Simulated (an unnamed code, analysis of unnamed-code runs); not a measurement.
## The vacancy V_C (C site 1) in SiC (F-43m) at charge +1

Aim: the structure, spin and electronic states of V_C (C site 1) in SiC (F-43m) with charge +1. The model is a cell of 250 host atoms with 1 C taken out.

Method: plane-wave PAW DFT, LDA; relaxation and single points of a defect supercell at fixed charge in a uniform background, in the unnamed code.

### Step 1. Set-up

The cell holds 249 atoms: 125 Si and 124 C. Its edges and angles: a = 15.305 Å, b = 15.305 Å, c = 15.305 Å, α = 60.0°, β = 60.0°, γ = 60.0°. It derives from SiC (space group F-43m). Nearest the centre at fractional (0.450, 0.450, 0.450): Si126 at 1.87 Å, Si134 at 1.87 Å, Si174 at 1.87 Å, Si125 at 1.87 Å, C135 at 3.06 Å, C175 at 3.06 Å, C127 at 3.06 Å, C78 at 3.06 Å. The cell carries charge +1.

Screening for the image-charge correction: ε∞ = 7.01, ε0 = 10.34, computed on the host (DFPT, PBEsol, on the LDA cell), and a cell off the functional's own equilibrium shifts the ionic part.

The cell's shortest repeat is 15.3 Å.

Spin is on, and the cell's moment is fixed at 1 μB.

### Step 2. Geometry, LDA

Random displacements of about 0.05 Å break the site symmetry at the start, so that the relaxation can reach a distorted minimum if there is one. Forces are taken at the zone centre alone. The cell holds 1 electron fewer than the neutral one, with a uniform background that keeps it neutral on the whole. The electron count is odd, so at least one spin is unpaired; this run locks the moment at 1 μB.

File qp1_M1.relax_smeared/input.yaml:

```yaml
crystal:
  lattice:
    - [0.0, 2.16448637, 2.16448637]
    - [2.16448637, 0.0, 2.16448637]
    - [2.16448637, 2.16448637, 0.0]
  atoms:
    - { symbol: Si, position: [0.0, 0.0, 0.0] }
    - { symbol: C, position: [0.25, 0.25, 0.25] }
  supercell: [5, 5, 5]
  defects: [{ vacancy: 125 }]
total_charge: 1
basis:
  ecutwfc: 420
  xc_grid: 2
hamiltonian:
  xc: lda
kpoints:
  mp_grid: { grid: [1, 1, 1] }
magnetization:
  spin_polarized: true
  initial_magnetization: 1
  spin_locking: { lock_magnetization: hard }
scf:
  occupations: { method: fermi_dirac, width: 0.01 }
  max_iter: 100
output:
  forces: true
  charged_corrections: { epsilon: 7.01, static_epsilon: 10.34 }
relax:
  f_tol: 0.01
  max_steps: 80
  random_displacement: { amplitude: 0.05, seed: 7 }
checkpoint:
  write: "../qp1_M1.relax_smeared.run"
  compress: false
  write_wavefunctions: true
  write_every: 100000
```

On the command line:

```sh
> dft run input.yaml --threads 8 --pin off --max-ram 18841MiB --backend cpu --events-out ev --progress --plain --runs-dir out
```

Numbers of over 12 decimals in the logs are rounded to 6 here.

Output:

```text
[... repeated set-up lines and file paths are left out, and long positions are rounded to six places ...]
Engine: dft, aarch64-unknown-linux-gnu
Pseudopotentials: kind: paw
Pseudopotential: Si, paw, valence charge 4, recommended cutoff 420 eV (normal), Si.paw
Pseudopotential: C, paw, valence charge 4, recommended cutoff 420 eV (normal), C.paw
Functional definition: SPW92
  exchange = slater_x
  correlation = pw_c
Crystal: 249 atoms, lattice volume = 2535.155 Å³
Basis set: ecut = 420 eV, 49757 PW (Γ), exchange–correlation on 216×216×216 points (8 copies of the dense FFT grid, shifted against one another)
Bands: 747, of which v1, the nominal top of the filled ones, is band 498 counted from 1 (497 counted from 0)
Symmetry: 1 space group operations
k-points: 1
Non-local potential: Si, projectors of the file, l = 0: 2, l = 1: 2, l = 2: 2
Non-local potential: C, projectors of the file, l = 0: 2, l = 1: 2, l = 2: 1
PAW form: soft (Blöchl's): semilocal exchange-correlation on the pseudo side does not see the compensation charge
PAW frozen core: Si, regenerated for the run's functional, and the local potential with it (the file was generated under x = pbe(κ = 0.804, μ = 0.219515), c = pbe(β = 0.066725))
PAW frozen core: C, regenerated for the run's functional, and the local potential with it (the file was generated under x = pbe(κ = 0.804, μ = 0.219515), c = pbe(β = 0.066725))
PAW one-centre angular grid: Si, 110 points (default); XC on 64 Gauss nodes
PAW one-centre angular grid: C, 110 points (default); XC on 64 Gauss nodes
Initial density: superposition of atomic densities (chi_scale 0.1, normalization cell)
Starting moments: Σ|m| = 1 μB on 249 of 249 sites
Initial wavefunctions: pseudopotential atomic-orbital guess
Functional: x = slater, c = lda
SCF iter   1: F=—  HF=-106518.173768 eV  |F-HF|=—  |Δ(HF+E_count)|=         —  Δρ=7.88e-2 (↑7.85e-2 ↓7.88e-2)  dr2=7.72e2  dr2_m=1.65e-3  M=1.000 μB ∫|m|=1.000 μB  β_m=0.30  ethr=3.10e-3  ⟨swp⟩=5.0  Hψ=6154  notcnv=0  defer=444
preconditioner: auto → Kerker (q_TF=auto, 2.335 Å⁻¹)  [metal: Δε(μ)=0.011 eV  Ē_g=12.988 eV  σ=0.010 eV  W_gap=0.28  n_scr=536 (ndim 8)  ℏωp=23.3 eV  f_vac=0.000  D(μ)=49.49/eV (n_scr^D=282)]
spin=Collinear: Kerker preconditioning applied to the charge; magnetization (m = ρ↑ − ρ↓) channel mixes plain (no charge-response kernel on spin).
SCF iter   2: F=—  HF=-106370.106745 eV  |F-HF|=—  |Δ(HF+E_count)|=    1.48e2  Δρ=4.82e-2 (↑4.80e-2 ↓4.82e-2)  dr2=2.96e2  dr2_m=9.19e-4  M=1.000 μB ∫|m|=1.001 μB  β_m=0.53  ethr=3.10e-3  ⟨swp⟩=3.0  Hψ=2725  notcnv=0  defer=477
SCF iter   3: F=—  HF=-106278.578948 eV  |F-HF|=—  |Δ(HF+E_count)|=    9.15e1  Δρ=1.09e-2 (↑1.08e-2 ↓1.09e-2)  dr2=9.99e0  dr2_m=7.79e-3  M=1.000 μB ∫|m|=1.030 μB  β_m=0.76  ethr=3.10e-3  ⟨swp⟩=3.0  Hψ=2744  notcnv=0  defer=477
SCF iter   4: F=—  HF=-106275.943416 eV  |F-HF|=—  |Δ(HF+E_count)|=    2.64e0  Δρ=2.21e-3 (↑2.21e-3 ↓1.74e-3)  dr2=5.53e-1  dr2_m=1.18e-2  M=1.000 μB ∫|m|=1.087 μB  β_m=0.88  ethr=1.00e-3  ⟨swp⟩=3.0  Hψ=1763  notcnv=0  defer=470
SCF iter   5: F=—  HF=-106275.901570 eV  |F-HF|=—  |Δ(HF+E_count)|=   4.18e-2  Δρ=1.88e-3 (↑1.88e-3 ↓5.41e-4)  dr2=2.95e-1  dr2_m=1.71e-2  M=1.000 μB ∫|m|=1.038 μB  β_m=0.78  ethr=5.56e-5  ⟨swp⟩=3.5  Hψ=1829  notcnv=0  defer=470
SCF iter   6: F=—  HF=-106275.888230 eV  |F-HF|=—  |Δ(HF+E_count)|=   1.33e-2  Δρ=9.07e-4 (↑9.07e-4 ↓3.34e-4)  dr2=6.79e-2  dr2_m=3.64e-3  M=1.000 μB ∫|m|=1.066 μB  β_m=0.70  ethr=2.97e-5  ⟨swp⟩=3.5  Hψ=1826  notcnv=0  defer=470
SCF iter   7: F=—  HF=-106275.880873 eV  |F-HF|=—  |Δ(HF+E_count)|=   7.36e-3  Δρ=4.62e-4 (↑4.62e-4 ↓1.30e-4)  dr2=1.53e-2  dr2_m=1.13e-3  M=1.000 μB ∫|m|=1.051 μB  β_m=0.80  ethr=6.83e-6  ⟨swp⟩=2.5  Hψ=1759  notcnv=0  defer=471
SCF iter   8: F=—  HF=-106275.879536 eV  |F-HF|=—  |Δ(HF+E_count)|=   1.34e-3  Δρ=1.78e-4 (↑1.78e-4 ↓3.78e-5)  dr2=2.28e-3  dr2_m=1.72e-4  M=1.000 μB ∫|m|=1.045 μB  β_m=0.82  ethr=1.54e-6  ⟨swp⟩=2.5  Hψ=1405  notcnv=0  defer=471
SCF iter   9: F=—  HF=-106275.879526 eV  |F-HF|=—  |Δ(HF+E_count)|=   9.38e-6  Δρ=2.80e-5 (↑2.80e-5 ↓1.09e-5)  dr2=5.46e-5  dr2_m=4.40e-6  M=1.000 μB ∫|m|=1.043 μB  β_m=0.80  ethr=2.29e-7  ⟨swp⟩=2.0  Hψ=1739  notcnv=0  defer=471
SCF iter  10: F=—  HF=-106275.879523 eV  |F-HF|=—  |Δ(HF+E_count)|=   3.23e-6  Δρ=7.53e-6 (↑7.53e-6 ↓4.39e-6)  dr2=4.53e-6  dr2_m=2.51e-7  M=1.000 μB ∫|m|=1.043 μB  β_m=0.76  ethr=5.49e-9  ⟨swp⟩=2.0  Hψ=1970  notcnv=0  defer=471
SCF iter  11: F=—  HF=-106275.879523 eV  |F-HF|=—  |Δ(HF+E_count)|=   2.82e-7  Δρ=3.72e-6 (↑3.72e-6 ↓1.37e-6)  dr2=8.91e-7  dr2_m=8.25e-8  M=1.000 μB ∫|m|=1.043 μB  β_m=0.72  ethr=2.51e-10  ⟨swp⟩=3.0  Hψ=3309  notcnv=0
SCF iter  12: F=-106275.879523 eV  HF=-106275.879523 eV  |F-HF|=7.55e-8  |Δ(HF+E_count)|=   4.02e-8  Δρ=1.26e-6 (↑1.26e-6 ↓4.95e-7)  dr2=1.14e-7  dr2_m=8.85e-9  M=1.000 μB ∫|m|=1.043 μB  ethr=8.96e-11  ⟨swp⟩=3.0  Hψ=2809  notcnv=0
SCF 1 converged in 12 iterations: F = -106275.879523 eV  dr2 = 1.14e-7
  greatest PAW one-centre occupation: 0.655 electrons in one spin orbital (limit 2), on the Si atom at site 173 (counted from 0), in its partial waves of l = 0
relax step   1: F+E_penalty+E_count = -106275.87952254 eV  Δ(F+E_penalty+E_count) = +0.000e0 eV  max|allowed force component| = 2.413e0 eV/Å  Δτ_max = 0.0000 Å  (12 SCF iters, dr2 threshold 2.50e-6 eV, accepted)
[... the SCF cycles and remarks between the steps are left out from here to the last step ...]
relax step   2: F+E_penalty+E_count = -106282.14746180 eV  Δ(F+E_penalty+E_count) = -6.268e0 eV  max|allowed force component| = 1.196e0 eV/Å  Δτ_max = 0.1132 Å  (7 SCF iters, dr2 threshold 1.00e-4 eV, accepted)
relax step   3: F+E_penalty+E_count = -106284.20871444 eV  Δ(F+E_penalty+E_count) = -2.061e0 eV  max|allowed force component| = 1.610e-1 eV/Å  Δτ_max = 0.0430 Å  (7 SCF iters, dr2 threshold 8.94e-5 eV, accepted)
relax step   4: F+E_penalty+E_count = -106284.25052888 eV  Δ(F+E_penalty+E_count) = -4.181e-2 eV  max|allowed force component| = 3.917e-1 eV/Å  Δτ_max = 0.0844 Å  (10 SCF iters, dr2 threshold 1.62e-6 eV, accepted)
relax step   5: F+E_penalty+E_count = -106284.14170356 eV  Δ(F+E_penalty+E_count) = +1.088e-1 eV  max|allowed force component| = 6.763e-1 eV/Å  Δτ_max = 0.1009 Å  (5 SCF iters, dr2 threshold 9.59e-6 eV, rejected (line search))
relax step   6: F+E_penalty+E_count = -106284.28387918 eV  Δ(F+E_penalty+E_count) = -3.335e-2 eV  max|allowed force component| = 2.195e-1 eV/Å  Δτ_max = 0.0201 Å  (8 SCF iters, accepted)
relax step   7: F+E_penalty+E_count = -106284.29356623 eV  Δ(F+E_penalty+E_count) = -9.687e-3 eV  max|allowed force component| = 5.449e-2 eV/Å  Δτ_max = 0.0234 Å  (4 SCF iters, dr2 threshold 1.51e-5 eV, accepted)
relax step   8: F+E_penalty+E_count = -106284.29477536 eV  Δ(F+E_penalty+E_count) = -1.209e-3 eV  max|allowed force component| = 1.044e-2 eV/Å  Δτ_max = 0.0046 Å  (5 SCF iters, dr2 threshold 1.86e-7 eV, accepted)
SCF iter   1: F=—  HF=-106284.294607 eV  |F-HF|=—  |Δ(HF+E_count)|=         —  Δρ=2.32e-5 (↑2.32e-5 ↓2.16e-5)  dr2=6.03e-5  dr2_m=6.77e-7  M=1.000 μB ∫|m|=1.012 μB  β_m=0.30  ethr=1.67e-7  ⟨swp⟩=4.0  Hψ=3420  notcnv=0  defer=470
SCF iter   2: F=—  HF=-106284.294840 eV  |F-HF|=—  |Δ(HF+E_count)|=   2.32e-4  Δρ=1.63e-5 (↑1.63e-5 ↓1.49e-5)  dr2=2.64e-5  dr2_m=3.87e-7  M=1.000 μB ∫|m|=1.012 μB  β_m=0.61  ethr=6.06e-9  ⟨swp⟩=2.0  Hψ=1722  notcnv=0  defer=470
SCF iter   3: F=—  HF=-106284.294832 eV  |F-HF|=—  |Δ(HF+E_count)|=   7.76e-6  Δρ=2.65e-6 (↑2.65e-6 ↓2.29e-6)  dr2=5.51e-7  dr2_m=1.39e-8  M=1.000 μB ∫|m|=1.012 μB  β_m=0.68  ethr=2.65e-9  ⟨swp⟩=2.0  Hψ=1975  notcnv=0  defer=470
SCF iter   4: F=-106284.294832 eV  HF=-106284.294832 eV  |F-HF|=1.79e-8  |Δ(HF+E_count)|=   9.54e-8  Δρ=6.43e-7 (↑6.43e-7 ↓6.27e-7)  dr2=4.25e-8  dr2_m=5.52e-10  M=1.000 μB ∫|m|=1.012 μB  ethr=1.01e-11  ⟨swp⟩=4.0  Hψ=3499  notcnv=0
SCF 9 converged in 4 iterations: F = -106284.294832 eV  dr2 = 4.25e-8
relax step   9: F+E_penalty+E_count = -106284.29483194 eV  Δ(F+E_penalty+E_count) = -5.657e-5 eV  max|allowed force component| = 3.935e-3 eV/Å  Δτ_max = 0.0019 Å  (4 SCF iters, accepted)
NSCF: frozen V_eff on 1 k-points
the band table was solved once a step of the walk had ended and its energy, with any forces and stress, was formed, with the checks that follow a solve (6548 applications of the Hamiltonian). They found nothing against the state; [...]
SCF converged after 4 iterations
Magnetization: 1.0000 μB (498.0000 up, 497.0000 down)
Absolute magnetization: 1.0166 μB (∫|ρ↑−ρ↓|, with the PAW one-centre terms)
Spin contamination: 0.0001 ħ² per cell (⟨S²⟩ above its minimum at these occupations)
Per-site moments (μB) at R_I (Å): [(0.000307404, 0.773225), (9.03838865404992e-5, 0.772543), (0.000851727, 0.772572), [... 246 left out ...]
Free energy (F): -106284.294832 eV
Harris-Foulkes:  -106284.294832 eV  (|F-HF|=1.79e-8)
Internal energy: -106284.272889 eV  (E = F + TS)
E sigma→0 (E₀):  -106284.283861 eV
Entropy (-TS):   -0.021943 eV (-0.088 meV/atom)
Fermi energy:    11.231244 (↑ 11.231244, ↓ 10.360994) eV
--- Per-component energies (eV) ---
  E_band       = 3546.780622
  E_kinetic    = 17002.989811
  E_local      = -13309.556079  (includes V_loc(G=0)·N_el)
  E_nonlocal   = 6736.603458
  E_hartree    = 4043.013965
  E_xc         = -13071.263933
  E_vxc        = -13650.744550  (∫ρ·V_xc dr)
  E_paw        = -72169.935871  (= ΣΔE_a)
  E_vpaw       = -1318.541945  (= ΣTr[D̂ρ^β])
  E_aug_tail   = 0.001968  (compensation charges beyond the density's cutoff)
  E_ewald      = -35534.458781
  E_core_change = 18.332571  (= ΣΔE_core)
  E_smearing   = -0.021943  (= −TS)
  E_closure    = -0.000000  (closes the sum)
  E_deformation_potential = 18.390416  (in the stress; not in F)
  Σ components = -106284.294832   (vs F -106284.294832, Δ=0.00e0)
--- Forces (eV/Å), atoms counted from 1 ---
  atom   1  Si    -0.00039330     0.00060228    -0.00000389
  atom   2  C      0.00002574    -0.00023062    -0.00000733
  [... 73 atoms left out ...]
  atom  76  C      0.00084094    -0.00127543    -0.00153966
  [... 1 atom left out ...]
  atom  78  C      0.00252804     0.00067901    -0.00178848
  [... 7 atoms left out ...]
  atom  86  C      0.00015771     0.00009825     0.00058084
  [... 37 atoms left out ...]
  atom 124  C     -0.00176511    -0.00121533     0.00051368
  atom 125  Si     0.00095480     0.00145696     0.00052059
  atom 126  Si    -0.00129288    -0.00123550     0.00036634
  atom 127  C      0.00155912     0.00190340    -0.00068455
  [... 6 atoms left out ...]
  atom 134  Si     0.00188375    -0.00264336     0.00120803
  [... 30 atoms left out ...]
  atom 165  C     -0.00085710     0.00122219     0.00141146
  [... 8 atoms left out ...]
  atom 174  Si     0.00029872    -0.00112353    -0.00174546
  [... 75 atoms left out ...]
  max |Σ_I F_I| component: 9.48e-5 eV/Å
--- Charged-cell corrections in eV (Makov–Payne, q = +1.000 e, ε = 10.340) ---
  F (periodic)     = -106284.294832  (uncorrected; the corrections below are reported, never added to it)
  E_corr1          = +0.147493  (monopole, q²α_M/2εL)
  F Makov-Payne    = -106284.147339  (F + E_corr1; no measured alignment; for a localised charge, not one spread in a band: unchecked)
  no potential alignment in this run, which stands beside a crystal: run the host's input off dft write-host-input, and read the two finished runs by dft place-levels (neither reads a slab, a wire or a sheet, whose cell leaves a vacuum)
--- Band table (eV) ---
  k-point 0 ↑: bands = ["-6.0014", "-5.2625", "-5.2625", "-5.2622", [... 739 left out ...] "17.7683", "17.7740", "17.7740", "17.7741"]
  k-point 0 ↓: bands = ["-5.9964", "-5.2580", "-5.2580", "-5.2578", [... 739 left out ...] "17.7728", "17.7790", "17.7791", "17.7792"]
--- Relaxed structure (9 steps of the walk, 8 accepted, 0 SCFs on fresh bases) ---
  F+E_penalty+E_count = -106284.29483194 eV   max|allowed force component| = 3.935e-3 eV/Å
  atoms:
    - { symbol: Si, position: [7.989297591817102e-5, 3.0049705791110312e-5, 0.000139] }
    - { symbol: C, position: [0.050092, 0.050038, 0.050149] }
    [... 73 atoms left out ...]
    - { symbol: C, position: [0.249985, 0.450602, 0.450705] }
    [... 1 atom left out ...]
    - { symbol: C, position: [0.249984, 0.450603, 0.649110] }
    [... 7 atoms left out ...]
    - { symbol: C, position: [0.250003, 0.648991, 0.450704] }
    [... 37 atoms left out ...]
    - { symbol: C, position: [0.450650, 0.450603, 0.250043] }
    - { symbol: Si, position: [0.396702, 0.396670, 0.396759] }
    - { symbol: Si, position: [0.396700, 0.396665, 0.610285] }
    - { symbol: C, position: [0.450651, 0.450605, 0.649110] }
    [... 6 atoms left out ...]
    - { symbol: Si, position: [0.396763, 0.610005, 0.396819] }
    [... 30 atoms left out ...]
    - { symbol: C, position: [0.649041, 0.249942, 0.450709] }
    [... 8 atoms left out ...]
    - { symbol: Si, position: [0.610231, 0.396665, 0.396755] }
    [... 75 atoms left out ...]
```

Wall time 11 min (8 threads of Arm Neoverse V1, shared host); peak memory 9.7 GiB; 88 min of CPU time.

Relaxation path:

| step | energy less that of the first step (eV) | largest force component (eV/Å) |
| --- | --- | --- |
| 1 | 0.0000 | 2.4135 |
| 2 | -6.2679 | 1.1958 |
| 3 | -8.3292 | 0.1610 |
| 4 | -8.3710 | 0.3917 |
| 5 | -8.2622 | 0.6763 |
| 6 | -8.4044 | 0.2195 |
| 7 | -8.4140 | 0.0545 |
| 8 | -8.4153 | 0.0104 |
| 9 | -8.4153 | 0.0039 |

Relaxation step 5 was tried and not accepted.

The atoms that moved most (Å, from the sites as typed, ahead of the random displacement, the mean shift of all atoms taken out):

| atom | dx | dy | dz | length |
| --- | --- | --- | --- | --- |
| Si174 | -0.073 | 0.073 | 0.073 | 0.127 |
| Si126 | 0.073 | 0.073 | -0.073 | 0.127 |
| Si125 | -0.073 | -0.073 | -0.073 | 0.127 |
| Si134 | 0.072 | -0.072 | 0.072 | 0.125 |
| Si79 | 0.012 | 0.013 | -0.012 | 0.022 |
| Si222 | -0.012 | 0.013 | 0.012 | 0.022 |
| Si128 | 0.012 | 0.012 | -0.013 | 0.021 |
| Si75 | -0.013 | -0.012 | -0.012 | 0.021 |

The largest force component ends at 0.0039 eV/Å, within the tolerance of 0.01 eV/Å. The energy fell by 8.42 eV, counted from the randomly displaced start.

Neighbours of the ideal centre at the end:

| atom | distance (Å) |
| --- | --- |
| Si125 | 1.998 |
| Si134 | 2.000 |
| Si174 | 2.002 |
| Si126 | 2.003 |
| C124 | 3.051 |
| C76 | 3.051 |
| C116 | 3.052 |
| C133 | 3.053 |
| C86 | 3.053 |
| C173 | 3.054 |
| C165 | 3.054 |
| C78 | 3.054 |
| C118 | 3.055 |
| C135 | 3.056 |
| C175 | 3.057 |
| C127 | 3.057 |

[end of part 1 of 2]

[Logs are printed without paths, hosts, clocks, repeated set-up lines and the standing remarks that a program may print on its own settings, such as how far it seeks lower states.]

[Hosts, paths, dates, database ids (printed as entryN), source tags and the programs' standing remarks are cut or masked in the printed files.]

[A defect's name tells the site on which it was built; relaxed atoms can leave that site.]

[For some hosts the program warned that the k-mesh of the response run may be too coarse for force constants and the static dielectric constant; such warnings are not shown here.]
